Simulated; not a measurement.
# Lattice dynamics of GaAs (P6_3mc)

Wanted: phonon frequencies of GaAs (P6_3mc) and what follows from them.

Main program and level: unnamed code; DFT LDA, scalar-relativistic, plane waves, PAW; PAW set soft_1.

**1. The structure**

The structure is hexagonal, space group P6_3mc (No. 186). The conventional cell has a = 3.994 Å, b = 3.994 Å, c = 6.586 Å, α = 90.00°, β = 90.00°, γ = 120.00°. Ga has 4 As at 2.45 to 2.46 Å nearest. Nearest to As lie 4 Ga at 2.45 to 2.46 Å. Farther neighbours are not listed.

Structure file:

```cif
data_structure
_symmetry_space_group_name_H-M 'P 1'
_symmetry_Int_Tables_number 1
_cell_length_a 3.9936
_cell_length_b 3.9936
_cell_length_c 6.5861
_cell_angle_alpha 90.000
_cell_angle_beta 90.000
_cell_angle_gamma 120.000
_cell_volume 90.97
loop_
_atom_site_label
_atom_site_type_symbol
_atom_site_fract_x
_atom_site_fract_y
_atom_site_fract_z
_atom_site_occupancy
Ga1 Ga 0.33333 0.66667 0.99998 1
Ga2 Ga 0.66667 0.33333 0.49998 1
As3 As 0.33333 0.66667 0.37402 1
As4 As 0.66667 0.33333 0.87402 1
```

**2. Relaxation**

The cell and atoms are relaxed, since residual forces and stress would shift the frequencies.

Contents of input.yaml:

```yaml
crystal:
  lattice:
    - [3.9935904432, 0.0, 0.0]
    - [-1.9967952216, 3.4585507761, 0.0]
    - [0.0, 0.0, 6.58610919]
  atoms:
    - { symbol: Ga, position: [0.33333333, 0.66666667, 0.9999841] }
    - { symbol: Ga, position: [0.66666667, 0.33333333, 0.4999841] }
    - { symbol: As, position: [0.33333333, 0.66666667, 0.3740159] }
    - { symbol: As, position: [0.66666667, 0.33333333, 0.8740159] }
kpoints:
  mp_grid: { grid: [9, 9, 6] }
hamiltonian:
  xc: lda
  pseudopotentials: { kind: paw, paw: { folder: soft_1 }, xc_functional: pbe }
scf:
  occupations: { method: gaussian, width: 0.01 }
output:
  forces: true
  stress: true
  eigenvalues: true
relax:
  adjacent_minimum: "off"
  f_tol: 0.005
  max_steps: 80
  cell: { stress_tol: 0.05 }
```

The run is started by

```sh
dft run input.yaml --threads 4 --pin off --max-ram 16384MiB --backend cpu --events-out ev --progress --plain --runs-dir out
```

Numbers of over 12 decimals in the logs are rounded to 6 here.

What it wrote:

```text
Engine: dft, aarch64-unknown-linux-gnu
Pseudopotentials: kind: paw
Pseudopotential: Ga, paw, valence charge 13, recommended cutoff 420 eV (normal), soft_1/Ga.paw
Pseudopotential: As, paw, valence charge 15, recommended cutoff 420 eV (normal), soft_1/As.paw
Functional definition: SPW92
  exchange = slater_x
  correlation = pw_c
Crystal: 4 atoms, lattice volume = 90.968 Å³
Basis set: ecut = 420 eV, 1763 PW (Γ)
Bands: 34, of which v1, the nominal top of the filled ones, is band 28 counted from 1 (27 counted from 0)
Symmetry: 12 space group operations
Space group: P63mc (ITA 186), of the structure as read, at distance tolerance 4.5e-5 Å
k-points: 48 of 486 (time reversal used)
Non-local potential: Ga, projectors of the file, l = 0: 2, l = 1: 2, l = 2: 3, l = 3: 1
Non-local potential: As, projectors of the file, l = 0: 2, l = 1: 2, l = 2: 3, l = 3: 1
PAW form: soft (Blöchl's): semilocal exchange-correlation on the pseudo side does not see the compensation charge
PAW frozen core: Ga, regenerated for the run's functional, and the local potential with it (the file was generated under x = pbe(κ = 0.804, μ = 0.219515), c = pbe(β = 0.066725))
PAW frozen core: As, regenerated for the run's functional, and the local potential with it (the file was generated under x = pbe(κ = 0.804, μ = 0.219515), c = pbe(β = 0.066725))
PAW one-centre angular grid: Ga, 590 points (default); XC on 64 Gauss nodes
PAW one-centre angular grid: As, 590 points (default); XC on 64 Gauss nodes
Initial density: superposition of atomic densities (chi_scale 0.1, normalization cell, long waves kept (reshape's long-wave potential 0.00 eV rms))
Initial wavefunctions: pseudopotential atomic-orbital guess
Functional: x = slater, c = lda
SCF iter   1: F=—  HF=-16962.845888 eV  |F-HF|=—  |Δ(HF+E_count)|=         —  Δρ=4.15e-2  dr2=9.70e-1  ethr=3.10e-3  ⟨swp⟩=6.0  Hψ=6161  notcnv=0
preconditioner: auto → Resta (q_TF=auto, 2.516 Å⁻¹)  ε∞=3.5  [insulator: Δε(μ)=0.319 eV  Ē_g=14.894 eV  σ=0.010 eV  W_gap=1.00  n_scr=22 (ndim 8)  ℏωp=23.4 eV  f_vac=0.016  D(μ)=0.00/eV (n_scr^D=0)  ε∞_Penn≈3.5]
SCF iter   2: F=—  HF=-16962.656573 eV  |F-HF|=—  |Δ(HF+E_count)|=   1.89e-1  Δρ=2.25e-2  dr2=3.37e-1  ethr=1.73e-3  ⟨swp⟩=2.0  Hψ=2235  notcnv=0  defer=69
SCF iter   3: F=—  HF=-16962.548925 eV  |F-HF|=—  |Δ(HF+E_count)|=   1.08e-1  Δρ=2.84e-3  dr2=8.65e-3  ethr=6.02e-4  ⟨swp⟩=2.9  Hψ=2575  notcnv=0  defer=69
SCF iter   4: F=—  HF=-16962.542570 eV  |F-HF|=—  |Δ(HF+E_count)|=   6.35e-3  Δρ=1.79e-3  dr2=2.51e-3  ethr=1.54e-5  ⟨swp⟩=3.0  Hψ=2827  notcnv=0  defer=69
SCF iter   5: F=—  HF=-16962.543175 eV  |F-HF|=—  |Δ(HF+E_count)|=   6.05e-4  Δρ=5.70e-4  dr2=2.66e-4  ethr=4.48e-6  ⟨swp⟩=3.0  Hψ=2638  notcnv=0  defer=69
SCF iter   6: F=—  HF=-16962.543188 eV  |F-HF|=—  |Δ(HF+E_count)|=   1.34e-5  Δρ=1.10e-4  dr2=1.07e-5  ethr=4.75e-7  ⟨swp⟩=2.0  Hψ=2583  notcnv=0  defer=69
SCF iter   7: F=—  HF=-16962.543193 eV  |F-HF|=—  |Δ(HF+E_count)|=   4.57e-6  Δρ=3.68e-5  dr2=1.07e-6  ethr=1.91e-8  ⟨swp⟩=2.0  Hψ=2919  notcnv=0  defer=69
SCF iter   8: F=—  HF=-16962.543193 eV  |F-HF|=—  |Δ(HF+E_count)|=   5.47e-7  Δρ=1.72e-5  dr2=2.16e-7  ethr=1.91e-9  ⟨swp⟩=2.0  Hψ=2907  notcnv=0  defer=69
SCF iter   9: F=-16962.543193 eV  HF=-16962.543193 eV  |F-HF|=2.35e-9  |Δ(HF+E_count)|=   8.03e-8  Δρ=2.20e-6  dr2=3.51e-9  ethr=1.79e-10  ⟨swp⟩=9.2  Hψ=6607  notcnv=0
SCF 1 converged in 9 iterations: F = -16962.543193 eV  dr2 = 3.51e-9
  greatest PAW one-centre occupation: 0.999 electrons in one spin orbital (limit 2), on the As atom at site 3 (counted from 0), in its partial waves of l = 2
relax step   1: F+E_penalty+E_count = -16962.54319260 eV  Δ(F+E_penalty+E_count) = +0.000e0 eV  max|allowed force component| = 2.929e-3 eV/Å  Δτ_max = 0.0000 Å  P = -2.361 GPa  Ω = 90.968 Å³  (9 SCF iters, dr2 threshold 1.00e-7 eV, accepted)
Crystal: 4 atoms, lattice volume = 88.318 Å³
Basis set: ecut = 420 eV, 1761 PW (Γ)
Initial density: handed on by an earlier stage of this run
Initial wavefunctions: those handed on with the density
iter 1 solved again at ethr=3.40e-6 eV; its pass at ethr=3.10e-3 eV (dr2=1.91e-3 eV) is discarded
SCF iter   1: F=—  HF=-16962.567127 eV  |F-HF|=—  |Δ(HF+E_count)|=         —  Δρ=1.36e-3  dr2=1.88e-3  ethr=3.40e-6  ⟨swp⟩=2.2  Hψ=8476  notcnv=0
preconditioner: auto → Resta (q_TF=auto, 2.529 Å⁻¹)  ε∞=3.6  [insulator: Δε(μ)=0.468 eV  Ē_g=14.747 eV  σ=0.010 eV  W_gap=1.00  n_scr=22 (ndim 8)  ℏωp=23.7 eV  f_vac=0.064  D(μ)=0.00/eV (n_scr^D=0)  ε∞_Penn≈3.6]
SCF iter   2: F=—  HF=-16962.566753 eV  |F-HF|=—  |Δ(HF+E_count)|=   3.74e-4  Δρ=7.74e-4  dr2=6.92e-4  ethr=3.36e-6  ⟨swp⟩=1.6  Hψ=1701  notcnv=0
SCF iter   3: F=—  HF=-16962.566599 eV  |F-HF|=—  |Δ(HF+E_count)|=   1.54e-4  Δρ=1.79e-4  dr2=3.32e-5  ethr=1.24e-6  ⟨swp⟩=3.0  Hψ=3264  notcnv=0
SCF iter   4: F=—  HF=-16962.566577 eV  |F-HF|=—  |Δ(HF+E_count)|=   2.19e-5  Δρ=9.19e-5  dr2=5.94e-6  ethr=5.93e-8  ⟨swp⟩=2.0  Hψ=2976  notcnv=0
SCF iter   5: F=—  HF=-16962.566580 eV  |F-HF|=—  |Δ(HF+E_count)|=   2.92e-6  Δρ=2.80e-5  dr2=8.59e-7  ethr=1.06e-8  ⟨swp⟩=3.0  Hψ=3703  notcnv=0
SCF iter   6: F=-16962.566579 eV  HF=-16962.566579 eV  |F-HF|=1.77e-8  |Δ(HF+E_count)|=   6.07e-7  Δρ=7.22e-6  dr2=5.08e-8  ethr=7.14e-10  ⟨swp⟩=5.8  Hψ=7342  notcnv=0
SCF 2 converged in 6 iterations: F = -16962.566579 eV  dr2 = 5.08e-8
  greatest PAW one-centre occupation: 0.999 electrons in one spin orbital (limit 2), on the As atom at site 2 (counted from 0), in its partial waves of l = 2
relax step   2: F+E_penalty+E_count = -16962.56657943 eV  Δ(F+E_penalty+E_count) = -2.339e-2 eV  max|allowed force component| = 1.649e-3 eV/Å  Δτ_max = 0.0001 Å  P = -0.359 GPa  Ω = 88.318 Å³  energy of the carried Pulay correction = +4.229e-4 eV  (6 SCF iters, dr2 threshold 4.00e-7 eV, accepted)
Crystal: 4 atoms, lattice volume = 87.857 Å³
iter 1 solved again at ethr=1.18e-7 eV; its pass at ethr=3.10e-3 eV (dr2=6.58e-5 eV) is discarded
SCF iter   1: F=—  HF=-16962.567159 eV  |F-HF|=—  |Δ(HF+E_count)|=         —  Δρ=2.55e-4  dr2=6.37e-5  ethr=1.18e-7  ⟨swp⟩=2.5  Hψ=7740  notcnv=0
preconditioner: auto → Resta (q_TF=auto, 2.531 Å⁻¹)  ε∞=3.6  [insulator: Δε(μ)=0.502 eV  Ē_g=14.757 eV  σ=0.010 eV  W_gap=1.00  n_scr=22 (ndim 8)  ℏωp=23.8 eV  f_vac=0.067  D(μ)=0.00/eV (n_scr^D=0)  ε∞_Penn≈3.6]
SCF iter   2: F=—  HF=-16962.567146 eV  |F-HF|=—  |Δ(HF+E_count)|=   1.26e-5  Δρ=1.45e-4  dr2=2.35e-5  ethr=1.14e-7  ⟨swp⟩=1.0  Hψ=1632  notcnv=0
SCF iter   3: F=—  HF=-16962.567141 eV  |F-HF|=—  |Δ(HF+E_count)|=   4.70e-6  Δρ=3.61e-5  dr2=1.31e-6  ethr=4.19e-8  ⟨swp⟩=3.0  Hψ=3021  notcnv=0
SCF iter   4: F=-16962.567140 eV  HF=-16962.567140 eV  |F-HF|=5.35e-8  |Δ(HF+E_count)|=   1.05e-6  Δρ=1.74e-5  dr2=2.16e-7  ethr=6.19e-10  ⟨swp⟩=6.0  Hψ=7507  notcnv=0
SCF 3 converged in 4 iterations: F = -16962.567140 eV  dr2 = 2.16e-7
relax step   3: F+E_penalty+E_count = -16962.56714026 eV  Δ(F+E_penalty+E_count) = -5.608e-4 eV  max|allowed force component| = 1.697e-3 eV/Å  Δτ_max = 0.0006 Å  P = +0.024 GPa  Ω = 87.857 Å³  energy of the carried Pulay correction = +4.978e-4 eV  (4 SCF iters, dr2 threshold 3.47e-7 eV, accepted)
Initial wavefunctions: pseudopotential atomic-orbital guess (no wavefunctions were taken with the density)
iter 1 solved again at ethr=1.41e-7 eV; its pass at ethr=3.10e-3 eV (dr2=7.91e-5 eV) is discarded
SCF iter   1: F=—  HF=-16962.566662 eV  |F-HF|=—  |Δ(HF+E_count)|=         —  Δρ=4.11e-5  dr2=6.15e-7  ethr=1.41e-7  ⟨swp⟩=3.1  Hψ=10366  notcnv=0
preconditioner: auto → Resta (q_TF=auto, 2.531 Å⁻¹)  ε∞=3.6  [insulator: Δε(μ)=0.501 eV  Ē_g=14.755 eV  σ=0.010 eV  W_gap=1.00  n_scr=22 (ndim 8)  ℏωp=23.8 eV  f_vac=0.067  D(μ)=0.00/eV (n_scr^D=0)  ε∞_Penn≈3.6]
SCF iter   2: F=—  HF=-16962.566664 eV  |F-HF|=—  |Δ(HF+E_count)|=   1.97e-6  Δρ=3.23e-5  dr2=4.12e-7  ethr=1.10e-9  ⟨swp⟩=2.0  Hψ=2641  notcnv=0
SCF iter   3: F=—  HF=-16962.566664 eV  |F-HF|=—  |Δ(HF+E_count)|=   6.12e-8  Δρ=4.35e-6  dr2=1.98e-8  ethr=7.36e-10  ⟨swp⟩=2.0  Hψ=2121  notcnv=0
SCF iter   4: F=—  HF=-16962.566664 eV  |F-HF|=—  |Δ(HF+E_count)|=   3.54e-8  Δρ=1.98e-6  dr2=4.53e-9  ethr=3.53e-11  ⟨swp⟩=2.0  Hψ=2976  notcnv=0
SCF iter   5: F=—  HF=-16962.566664 eV  |F-HF|=—  |Δ(HF+E_count)|=   2.37e-9  Δρ=1.24e-6  dr2=1.47e-9  ethr=8.10e-12  ⟨swp⟩=2.0  Hψ=2976  notcnv=0
SCF iter   6: F=—  HF=-16962.566664 eV  |F-HF|=—  |Δ(HF+E_count)|=  9.50e-10  Δρ=2.51e-7  dr2=8.53e-11  ethr=2.63e-12  ⟨swp⟩=2.0  Hψ=2874  notcnv=0
SCF iter   7: F=-16962.566664 eV  HF=-16962.566664 eV  |F-HF|=3.64e-12  |Δ(HF+E_count)|=  7.64e-11  Δρ=9.14e-8  dr2=3.06e-12  ethr=1.00e-12  ⟨swp⟩=4.1  Hψ=5877  notcnv=0
SCF 4 converged in 7 iterations: F = -16962.566664 eV  dr2 = 3.06e-12
relax step   4: F+E_penalty+E_count = -16962.56666383 eV  Δ(F+E_penalty+E_count) = +4.764e-4 eV  max|allowed force component| = 1.674e-3 eV/Å  Δτ_max = 0.0000 Å  P = +0.023 GPa  Ω = 87.857 Å³  stress off target by 3.24e-2 GPa  SCF on the basis re-selected at this cell (its energy is not comparable with the rows above)  (7 SCF iters)
basis re-selected at this cell: Δ(F+E_penalty+E_count) = +4.764e-4 eV, ΔP = -0.001 GPa vs the last step (what re-selecting the basis moved, of the pressure what is left beyond the Pulay correction that the steps carried, after the strain that the cell walked since its last selection, with what the two solves' SCF thresholds leave and, on support functions, any second-order correction that the steps lacked; it is no m [...]
SCF converged after 7 iterations
Free energy (F): -16962.566664 eV
Harris-Foulkes:  -16962.566664 eV  (|F-HF|=3.64e-12)
Internal energy: -16962.566664 eV  (E = F + TS)
E sigma→0 (E₀):  -16962.566664 eV
Fermi energy:    8.343672 eV
--- Per-component energies (eV) ---
  E_band       = -644.321960
  E_kinetic    = 422.793965
  E_local      = -7267.131668  (includes V_loc(G=0)·N_el)
  E_nonlocal   = -962.023882
  E_hartree    = 4240.227097
  E_xc         = -267.782538
  E_vxc        = -262.395581  (∫ρ·V_xc dr)
  E_paw        = -7695.309225  (= ΣΔE_a)
  E_vpaw       = -1056.018628  (= ΣTr[D̂ρ^β])
  E_aug_tail   = -0.000401  (compensation charges beyond the density's cutoff)
  E_ewald      = -5440.947433
  E_core_change = 7.607421  (= ΣΔE_core)
  E_smearing   = -0.000000  (= −TS)
  E_closure    = 0.000000  (closes the sum)
  Σ components = -16962.566664   (vs F -16962.566664, Δ=0.00e0)
--- Forces (eV/Å), atoms counted from 1 ---
  atom   1  Ga     0.00000000     0.00000000    -0.00167416
  atom   2  Ga    -0.00000000    -0.00000000    -0.00167416
  atom   3  As     0.00000000    -0.00000000     0.00167419
  atom   4  As     0.00000000     0.00000000     0.00167419
  max |Σ_I F_I| component: 5.49e-8 eV/Å
--- Stress (GPa, compression-positive) ---
        0.032352       0.000000       0.000000
        0.000000       0.032352       0.000000
        0.000000       0.000000       0.003414
  P = ⅓ Tr σ = 0.0227 GPa (0.227 kbar)
--- Band table (eV; the first three rows and the last of 48) ---
  k-point 0: bands = [... 24 lower, 6.7851, 7.8898, 8.0931, 8.0931, 8.5941, 8.7381, 11.5238, 11.5238, ... 2 higher]
  k-point 1: bands = [... 24 lower, 6.8533, 6.8533, 7.9751, 7.9751, 8.8275, 9.5745, 11.6358, 11.6358, ... 2 higher]
  k-point 2: bands = [... 24 lower, 7.0494, 7.0494, 7.6855, 7.6855, 9.0897, 9.8773, 11.9373, 11.9373, ... 2 higher]
  k-point 47: bands = [... 24 lower, 4.0349, 4.0349, 6.2545, 6.2545, 10.0761, 10.0761, 12.7101, 12.7101, ... 2 higher]
--- Relaxed structure (3 steps of the walk, 3 accepted, 1 SCFs on fresh bases) ---
  F+E_penalty+E_count = -16962.56666383 eV   max|allowed force component| = 1.674e-3 eV/Å   (the final SCF, on the basis selected at the relaxed cell)
  cell:  # Å, volume = 87.8567 Å³
    - [3.947103, 0.0, 0.0]
    - [-1.973551, 3.418291, 0.0]
    - [0, 0.0, 6.511592]
  atoms:
    - { symbol: Ga, position: [0.333333, 0.666667, 1.000096] }
    - { symbol: Ga, position: [0.666667, 0.333333, 0.500096] }
    - { symbol: As, position: [0.333333, 0.666667, 0.373904] }
    - { symbol: As, position: [0.666667, 0.333333, 0.873904] }
```

Run time: 14 s. Hardware: 4 threads of Arm Neoverse V2, shared host; peak memory 0.44 GiB.

Step by step:

| step | energy less that of the first step (eV) | largest force component (eV/Å) | pressure (GPa) | volume (Å³) |
| --- | --- | --- | --- | --- |
| 1 | 0.0000 | 0.0029 | -2.36 | 90.97 |
| 2 | -0.0234 | 0.0016 | -0.36 | 88.32 |
| 3 | -0.0239 | 0.0017 | 0.02 | 87.86 |
| 4* | -0.0235 | 0.0017 | 0.02 | 87.86 |

Relaxation steps marked * repeat the geometry before them on a plane-wave basis chosen anew for their cell, so energy and pressure can jump there.

Forces are held to the 12 operations that the run works with; a distortion that breaks them can't arise in this run.

| conventional cell, symmetrised | before | after | change |
| --- | --- | --- | --- |
| a (Å) | 3.994 | 3.947 | -1.2 % |
| b (Å) | 3.994 | 3.947 | -1.2 % |
| c (Å) | 6.586 | 6.512 | -1.1 % |
| volume (Å³/atom) | 22.74 | 21.96 | -3.4 % |

Numbers from this step:

| Property | Result |
| --- | --- |
| pressure | 0.02271 GPa |
| gap on the k-mesh | 0.5010 eV |
| volume per atom | 21.96 Å³ |
| direct gap on mesh | 0.5010 eV |

In this step the volume went from 22.74 to 21.96 Å³/atom.

**3. Relaxing to small forces for the phonons, k-mesh 9×9×6**

Phonons need a cell at rest on their own settings, so the relaxation is repeated with tight tolerances on forces and stress, using the mesh and the filling of the phonon run that follows.

input.yaml, the sections that differ from step 2:

```yaml
crystal:
  lattice:
    - [3.947102789, 0.0, 0.0]
    - [-1.9735513945, 3.4182912867, 0.0]
    - [0.0, 0.0, 6.5115924217]
  atoms:
    - { symbol: Ga, position: [0.3333333333, 0.6666666667, 1.0000964468] }
    - { symbol: Ga, position: [0.6666666667, 0.3333333333, 0.5000964468] }
    - { symbol: As, position: [0.3333333333, 0.6666666667, 0.3739035532] }
    - { symbol: As, position: [0.6666666667, 0.3333333333, 0.8739035532] }
scf:
  occupations: { method: fixed }
relax:
  adjacent_minimum: "off"
  f_tol: 0.001
  max_steps: 60
  cell: { stress_tol: 0.01 }
# kpoints, hamiltonian, output: as in step 2
```

What it wrote:

```text
[...]
Crystal: 4 atoms, lattice volume = 87.857 Å³
Basis set: ecut = 420 eV, 1761 PW (Γ)
Bands: 34, of which v1, the nominal top of the filled ones, is band 28 counted from 1 (27 counted from 0)
Symmetry: 12 space group operations
[...]
k-points: 48 of 486 (time reversal used)
[...]
--- Relaxed structure (3 steps of the walk, 3 accepted, 1 SCFs on fresh bases) ---
[...]
cell:  # Å, volume = 87.8838 Å³
    - [3.947885, 0.0, 0]
    - [-1.973942, 3.418968, 0]
    - [1.0508524258305855e-19, 0, 6.511024]
  atoms:
    - { symbol: Ga, position: [0.333333, 0.666667, 1.000062] }
    - { symbol: Ga, position: [0.666667, 0.333333, 0.500062] }
    - { symbol: As, position: [0.333333, 0.666667, 0.373938] }
    - { symbol: As, position: [0.666667, 0.333333, 0.873938] }
[key lines of the parts left out:]
SCF converged after 7 iterations
Free energy (F): -16962.566669 eV
Fermi energy:    8.087858 eV
P = ⅓ Tr σ = 0.0004 GPa (0.004 kbar)
```

Wall time 15 s (4 threads); peak memory 0.44 GiB; 57 s of CPU time.

Little changed from the start: no atom moved by 0.005 Å and no cell edge by 0.1 %.

Numbers from this step:

```yaml
pressure: 4.21e-4 GPa
gap_on_the_k_mesh: 0.5002 eV
volume_per_atom: 21.97 Å³
direct_gap_on_mesh: 0.5002 eV
```

The largest force component left is 0.087 meV/Å and the pressure is 0.000 GPa, within the tolerances set. The cell now holds 21.97 Å³/atom.

**4. A first phonon run**

The phonons are first tried on the mesh that the gap suggested.

input.yaml, the sections that differ from step 3:

```yaml
crystal:
  lattice:
    - [3.9478847616, 0.0, 0.0]
    - [-1.9739423808, 3.4189684948, 0.0]
    - [0.0, 0.0, 6.5110238606]
  atoms:
    - { symbol: Ga, position: [0.3333333333, 0.6666666667, 1.0000619263] }
    - { symbol: Ga, position: [0.6666666667, 0.3333333333, 0.5000619263] }
    - { symbol: As, position: [0.3333333333, 0.6666666667, 0.3739380737] }
    - { symbol: As, position: [0.6666666667, 0.3333333333, 0.8739380737] }
output:
  eigenvalues: true
phonons:
  method: dfpt
  dielectric: true
  rigid_motions: translations
# kpoints, hamiltonian, scf: as in step 3
# relax: removed
```

What it wrote:

```text
[...]
Crystal: 4 atoms, lattice volume = 87.884 Å³
Basis set: ecut = 420 eV, 1761 PW (Γ), exchange–correlation on 54×54×96 points (8 copies of the dense FFT grid, shifted against one another)
Bands: 34, of which v1, the nominal top of the filled ones, is band 28 counted from 1 (27 counted from 0)
Symmetry: 12 space group operations
k-points: 140 of 486 (irreducible under 2 space group operations, time reversal used)
[...]
optical modes at Γ + LO–TO along q̂ = [1.0000, 0.0000, 0.0000]:
      ω (cm⁻¹)  modes    IR ((D/Å)²/amu)
[...]
optical modes at Γ + LO–TO along q̂ = [0.0000, 1.0000, 0.0000]:
      ω (cm⁻¹)  modes    IR ((D/Å)²/amu)
[...]
optical modes at Γ + LO–TO along q̂ = [0.0000, 0.0000, 1.0000]:
      ω (cm⁻¹)  modes    IR ((D/Å)²/amu)
[...]
238.36      1             0.0000
        258.60      2             0.0000
        269.71      2             9.4221
        286.42      1             5.7384
[key lines of the parts left out:]
SCF converged after 11 iterations
Free energy (F): -16962.566670 eV
Fermi energy:    8.087858 eV
```

Run time: 3.4 min. Hardware: 4 threads; peak memory 3.7 GiB.

Numbers from this step:

| Quantity | Value |
| --- | --- |
| sum-rule residual before enforcement | 1.35e-4 eV/Å² |
| miss of the charge sum rule | 0.04762 e |
| estimated error of the dielectric tensor | 0.4335 |
| estimated error of the Born charges | 0.2491 e |
| point group | 6mm |
| highest optical mode at the zone centre (no LO-TO term) | 269.7 cm⁻¹ |
| lowest optical zone-centre mode | 55.33 cm⁻¹ |
| mean high-frequency dielectric constant | 13.10 |
| largest Born charge (third of the trace) | 1.987 e |
| mean static dielectric constant | 14.79 |
| top of the zone-centre spectrum with the field | 286.4 cm⁻¹ |

The highest optical mode at Γ without the field comes at 269.7 cm⁻¹, but the log warns of the mesh: “the force constants stand on the 9×9×6 k-mesh, whose period is 7.76 times the interband length at k = (0.0000, 0.0000, 0.0000), direct gap 0.500 eV, under 14: take them and everything formed from them as unconverged”.

(Continued in part 2 of 2.)

[Logs are printed without paths, hosts, clocks, repeated set-up lines and the standing remarks that a program may print on its own settings, such as how far it seeks lower states.]

[Hosts, paths, dates, database ids (printed as entryN), source tags and the programs' standing remarks are cut or masked in the printed files.]
